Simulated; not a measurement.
# P_S in CdS (F-43m), charge +1, part 2 of 2

Aim: the structure, spin and electronic states of P_S in CdS (F-43m) with charge +1. The model is a cell of 54 host atoms with 1 S taken out and 1 P put in.

Plane-wave PAW DFT, r2SCAN; relaxation and single points of a defect supercell at fixed charge in a uniform background.

So far: The structure; Relaxing the atoms, r2SCAN.

### 3. Levels and charges at this geometry

Level of this step: plane-wave PAW DFT, r2SCAN; single point of a charged defect supercell on the structure relaxed with r2SCAN; PAW set soft_1.

Defect states can disperse in a cell of this size, so the energy is taken again at a 2×2×2 shifted mesh, on the relaxed structure. This run also reports how far each state near the gap is spread.

The sampling is now a 2×2×2 shifted mesh.

Contents of qp1.point/input.yaml:

```yaml
crystal:
  checkpoint: "../qp1.relax.run"
  host: checkpoint
total_charge: 1
basis:
  ecutwfc: 500
  xc_grid: 2
hamiltonian:
  xc: r2scan
  pseudopotentials: { kind: paw, paw: { folder: soft_1 } }
kpoints:
  mp_grid: { grid: [2, 2, 2], shift: [0.5, 0.5, 0.5] }
scf:
  occupations: { method: fermi_dirac, width: 0.01 }
  max_iter: 100
output:
  forces: true
  eigenvalues: true
  charged_corrections:
    epsilon: 6.49
    static_epsilon: 10.34
    defect_position: [0.25, 0.583333, 0.583333]
  eigenstates: { localisation: true }
  populations: true
  band_densities: [{ bands: [v1, v1] }, { bands: [c1, c1] }]
  write_density: true
  write_potential: true
  volumetric_format: npy
checkpoint:
  read: "../qp1.relax.run"
  write: "../qp1.point.run"
  compress: false
  write_wavefunctions: false
  write_every: 100000
```

Run with:

```
> dft run input.yaml --threads 4 --pin off --max-ram 15073MiB --backend cpu --events-out ev --progress --plain --runs-dir out
```

Numbers of over 12 decimals in the logs are rounded to 6 here.

What it wrote:

```text
[...]
crystal.checkpoint: the structure is that of <dir>, a `relax` run, at its step 5: its result, under r2scan at a charge of 1 e; 54 atoms read, 0 with a starting moment; crystal.structure_sha256 for this input is
[...]
Crystal: 54 atoms, lattice volume = 1371.338 Å³
Basis set: ecut = 500 eV, 34717 PW (Γ), exchange–correlation on 192×192×192 points (8 copies of the dense FFT grid, shifted against one another)
Bands: 420, of which v1, the nominal top of the filled ones, is band 350 counted from 1 (349 counted from 0)
Symmetry: 1 space group operations
[...]
k-points: 4 of 8 (time reversal used)
[...]
Stability of the state it starts from, as read at its close in the unpolarized treatment: not read negative (Ritz values of 1 − χ₀K, real part plus size of imaginary part, from 0.91 to 1.0, by its mixing steps under no symmetry)
[...]
SCF iter  17: F=-247600.121956 eV  HF=-247600.121956 eV  |F-HF|=5.29e-8  |Δ(HF+E_count)|=   2.56e-9  Δρ=1.43e-6  dr2=7.31e-8  dr2_τ=6.56e-10  ethr=1.43e-11  ⟨swp⟩=16.0  Hψ=13429  notcnv=0
SCF 1 converged in 17 iterations: F = -247600.121956 eV  dr2 = 7.31e-8
[...]
SCF converged after 17 iterations
Free energy (F): -247600.121956 eV
[...]
Internal energy: -247600.111477 eV  (E = F + TS)
E sigma→0 (E₀):  -247600.116716 eV
Entropy (-TS):   -0.010479 eV (-0.194 meV/atom)
Fermi energy:    6.296986 eV
[...]
--- Forces (eV/Å), atoms counted from 1 ---
  atom   1  Cd     0.02381305     0.02338519     0.01933524
  atom   2  S     -0.01346230    -0.01706152    -0.03316742
  [... 3 atoms left out ...]
  atom   6  S     -0.02411232    -0.04370826    -0.00091618
  [... 3 atoms left out ...]
  atom  10  P      0.00758091    -0.02733874     0.00959340
  [... 3 atoms left out ...]
  atom  14  S     -0.01522365     0.00422544    -0.04882983
  [... 2 atoms left out ...]
  atom  17  Cd     0.05297854     0.01301792    -0.00450419
  [... 8 atoms left out ...]
  atom  26  S     -0.01023236    -0.02815071    -0.02806902
  [... 2 atoms left out ...]
  atom  29  Cd    -0.01544258     0.07094723    -0.02016418
  [... 3 atoms left out ...]
  atom  33  Cd    -0.01096823     0.02214213     0.05183979
  [... 1 atom left out ...]
  atom  35  Cd     0.02772789     0.03651114     0.03171501
  [... 12 atoms left out ...]
  atom  48  S     -0.04213814    -0.02792145    -0.00023552
  [... 3 atoms left out ...]
  atom  52  S     -0.02870512    -0.01640713    -0.02173414
  [... 2 atoms left out ...]
  max |Σ_I F_I| component: 2.97e-3 eV/Å
--- Charged-cell corrections in eV (Makov–Payne, q = +1.000 e, ε = 6.490 of the electrons, 10.340 with the ions) ---
[...]
E_corr1          = +0.288404  (monopole, q²α_M/2εL)
  F Makov-Payne    = n/a  (the rows are of the electrons' constant alone; dft place-levels tells what screens the charge)
[...]
--- Band table (eV) ---
[...]
[... further k-points left out ...]
--- Löwdin populations: 54 sites ---
  site symbol       q [e]
     0     Cd     18.6995
     1      S      7.0846
  [... 3 atoms left out ...]
     5      S      7.0575
  [... 3 atoms left out ...]
     9      P      6.1473
  [... 3 atoms left out ...]
    13      S      7.0580
  [... 2 atoms left out ...]
    16     Cd     18.7066
  [... 8 atoms left out ...]
    25      S      7.0553
  [... 2 atoms left out ...]
    28     Cd     18.7067
  [... 3 atoms left out ...]
    32     Cd     18.7066
  [... 1 atom left out ...]
    34     Cd     18.7101
  [... 12 atoms left out ...]
    47      S      7.0557
  [... 3 atoms left out ...]
    51      S      7.0575
  [... 2 atoms left out ...]
  spilling = 0.007013 (of n_electrons = 700.000000)
--- Band densities, each state counted as filled ---
  window                                       electrons  max residual (eV)  cut levels
  bands: [v1, v1]                               2.000000             2.0e-5           0
  bands: [c1, c1]                               2.000000             3.1e-5           0
```

Elapsed: 6.5 min, on 4 threads of Arm Neoverse V2, shared host; peak memory 11 GiB.

Reading the cycles: dr2 is the Hartree energy of the density residual (eV), the measure of convergence; HF is the Harris–Foulkes estimate of the energy, which meets the free energy F at convergence.

Under r2SCAN at a 2×2×2 shifted mesh the largest force component on this structure is 0.07 eV/Å.

From eigenstates.tsv, first k-point; energies on the run's zero. The participation number counts the atoms that a state is spread over, of 54; bands count from 0.

```tsv
spin	band	energy (eV)	occupation	participation	largest share on	share
both	343	5.764	2.00	31.2	S38	0.06
both	344	5.835	2.00	34.2	S50	0.05
both	345	5.837	2.00	34.3	S20	0.04
both	346	6.067	2.00	25.3	P10	0.12
both	347	6.071	2.00	25.4	P10	0.11
both	348	6.108	2.00	7.2	P10	0.33
both	349	6.392	0.00	14.6	P10	0.21
both	350	6.398	0.00	13.9	P10	0.22
both	351	8.359	0.00	53.0	Cd1	0.02
both	352	9.542	0.00	52.9	Cd7	0.02
both	353	9.791	0.00	51.8	Cd45	0.03
```

Valence electrons by atom (Löwdin), nearest atoms first, with the excess over far atoms of the same element, which can also hold differences between inequivalent host sites (the log counts sites from 0):

```tsv
atom	distance from the centre (Å)	electrons	excess
P10	0.02	6.147	-
Cd35	2.50	18.710	0.012
Cd29	2.54	18.707	0.008
Cd17	2.54	18.707	0.008
Cd33	2.54	18.707	0.008
S26	4.13	7.055	-0.034
S52	4.14	7.058	-0.032
S6	4.15	7.057	-0.032
```

Valence density in the ac plane at fractional y = 0.583, through the centre, with atoms of S and P within 0.45 Å of it. It is the smooth field of the valence electrons, not physical close to the nuclei.

Ten even steps from '0' (0.0 e/Å³) to '9' (1.4 e/Å³), each cell a mean:
```
22221356664222212366653222212466642
21001256347411001366256310001474365
31000025656520000136557410000146566
31000001356420000002455310000013565
11000000012210000000122210000000122
21000000001221000000011210000000012
75210000012574100000012563100000013
79621122222488411223212486211222212
23321244343223212366653222212466642
21111243124311101366256310001474365
31000023323320000136557410000146566
21000001244320000002455310000013565
10000000012210000000122210000000122
21000000001221000000011210000000012
65200000002564100000012563100000013
68521122211477311223212486211222212
22221356653223212466653222212466642
21001256346410001365256310001474365
31000025547520000136556410000146566
21000001356420000002455310000013565
11000000012210000000122210000000122
21000000001211000000011210000000012
65210000001464100000012563100000013
68521123221367311223212486211222212
```
Columns run along a (12.5 Å), rows up along c (12.5 Å). Atoms in or near the plane, at fractional coordinates: S at (0.25, 0.25), P at (0.25, 0.58), S at (0.25, 0.92), S at (0.58, 0.25), S at (0.58, 0.59), S at (0.58, 0.92), S at (0.92, 0.25), S at (0.92, 0.58), S at (0.92, 0.92).

Electrostatic potential energy in the ac plane at fractional y = 0.583, through the centre, with atoms of S and P within 0.45 Å of it. With pseudopotentials it is smooth inside the atoms' cores, unlike the true potential.

Ten even steps from '0' (-36 eV) to '9' (12 eV), each cell a mean:
```
87788852147887788741258877788721368
89999951112799999840213899999710115
89999985110489999973101699999961102
89999999754689999998655799999998545
99999999998899999999998899999999988
88999999998888999999988789999999988
56789999997656899999987557899999986
55578887888655689988898655789888987
87778851137877788741258877788621368
89999850001689999840213899999711116
89999984000489999983101699999961102
89999999754689999999655799999998545
99999999998899999999998899999999988
88999999998788999999988789999999988
56799999997656899999987557899999986
55689988898655689888898655789888987
87788852247877788731258877788621368
99999850112799999830214899999711116
89999984110589999973101699999961102
89999999744689999998655799999998545
99999999998899999999998899999999988
78999999998888999999988789999999988
56789999998656899999987557899999986
55679988898755689988898655789888987
```
Columns run along a (12.5 Å; values clipped at the 3rd and 97th percentile), rows up along c (12.5 Å). Atoms in or near the plane, at fractional coordinates: S at (0.25, 0.25), P at (0.25, 0.58), S at (0.25, 0.92), S at (0.58, 0.25), S at (0.58, 0.59), S at (0.58, 0.92), S at (0.92, 0.25), S at (0.92, 0.58), S at (0.92, 0.92).

From the caveats of place-levels on the r2SCAN run of this state at a 2×2×2 shifted mesh, each cut to its opening words:

- charge +1: how wide its charge is, is not read beside other atoms or cores, and a band state would take no correction
- charge +1: a band-filling correction moves a carrier to the host's band edge, which changes its energy by -0.057 eV
- charge +1: its alignment with the host at atomic sites is doubtful: the mean over the far sites moves by -0.0639 eV from their farther parts to their nearer, more than [...]

### 4. Results

```json
{
 "charge": "+1",
 "total moment": "none, the run has no spin polarisation",
 "energy over the lowest state of this charge, uncorrected": "0.02 eV",
 "energy gained in the first finished relaxation of this state as set up": "0.50 eV, from the randomly displaced start",
 "largest displacement from the ideal sites": "0.05 Å",
 "neighbours of P10": "Cd 2.48, Cd 2.54, Cd 2.55, Cd 2.55, S 4.13, S 4.14, S 4.15, S 4.15, S 4.16, S 4.16, S 4.16, S 4.16, S 4.17, S 4.19 Å",
 "move of P10 off its site": "0.02 Å",
 "states at the filling edge": "filled in part"
}
```

In words: At charge +1 the cell relaxes by 0.50 eV from its start (a figure that depends in part on that start) in its first finished relaxation; after the last one (r2SCAN) atoms stand up to 0.05 Å from the ideal sites. place-levels (r2SCAN) holds charge +1 at 0 μB (lowest) and 2 μB (0.00 eV over the lowest), and puts (+1/0) at 0.00 eV (with band filling) above the valence top, with a gap of 1.54 eV. Another run of this charge, with another spin or start, lies 0.02 eV lower under r2SCAN at a 2×2×2 shifted mesh, a margin that sampling or further relaxation can turn. The energy fell by 0.502 eV from the randomly displaced start; against the sites as typed, Cd33 ends farthest off, by 0.05 Å, once the mean shift is taken out. Against a neutral run at the same places, place-levels reads the difference in charge as wide (2.21 Å where it is widest against the cell, wide from 1.76 Å); the carrier so read can be that of either run. Under r2SCAN at a 2×2×2 shifted mesh, some levels at the filling edge are filled in part, under a smearing of 0.01 eV. Under r2SCAN at a 2×2×2 shifted mesh, the place-levels run that reads this state adds a band-filling term of -0.06 eV, which it does where it finds carriers beyond a band edge of the host. Keep in mind: r2SCAN makes the gap too small and tends to spread out bound carriers; spin–orbit coupling, which can matter with heavy atoms, is left out.

[Logs are printed without paths, hosts, clocks, repeated set-up lines and the standing remarks that a program may print on its own settings, such as how far it seeks lower states.]

[Hosts, paths, dates, database ids (printed as entryN), source tags and the programs' standing remarks are cut or masked in the printed files.]

[A defect's name tells the site on which it was built; relaxed atoms can leave that site.]

[For some hosts the program warned that the k-mesh of the response run may be too coarse for force constants and the static dielectric constant; such warnings are not shown here.]
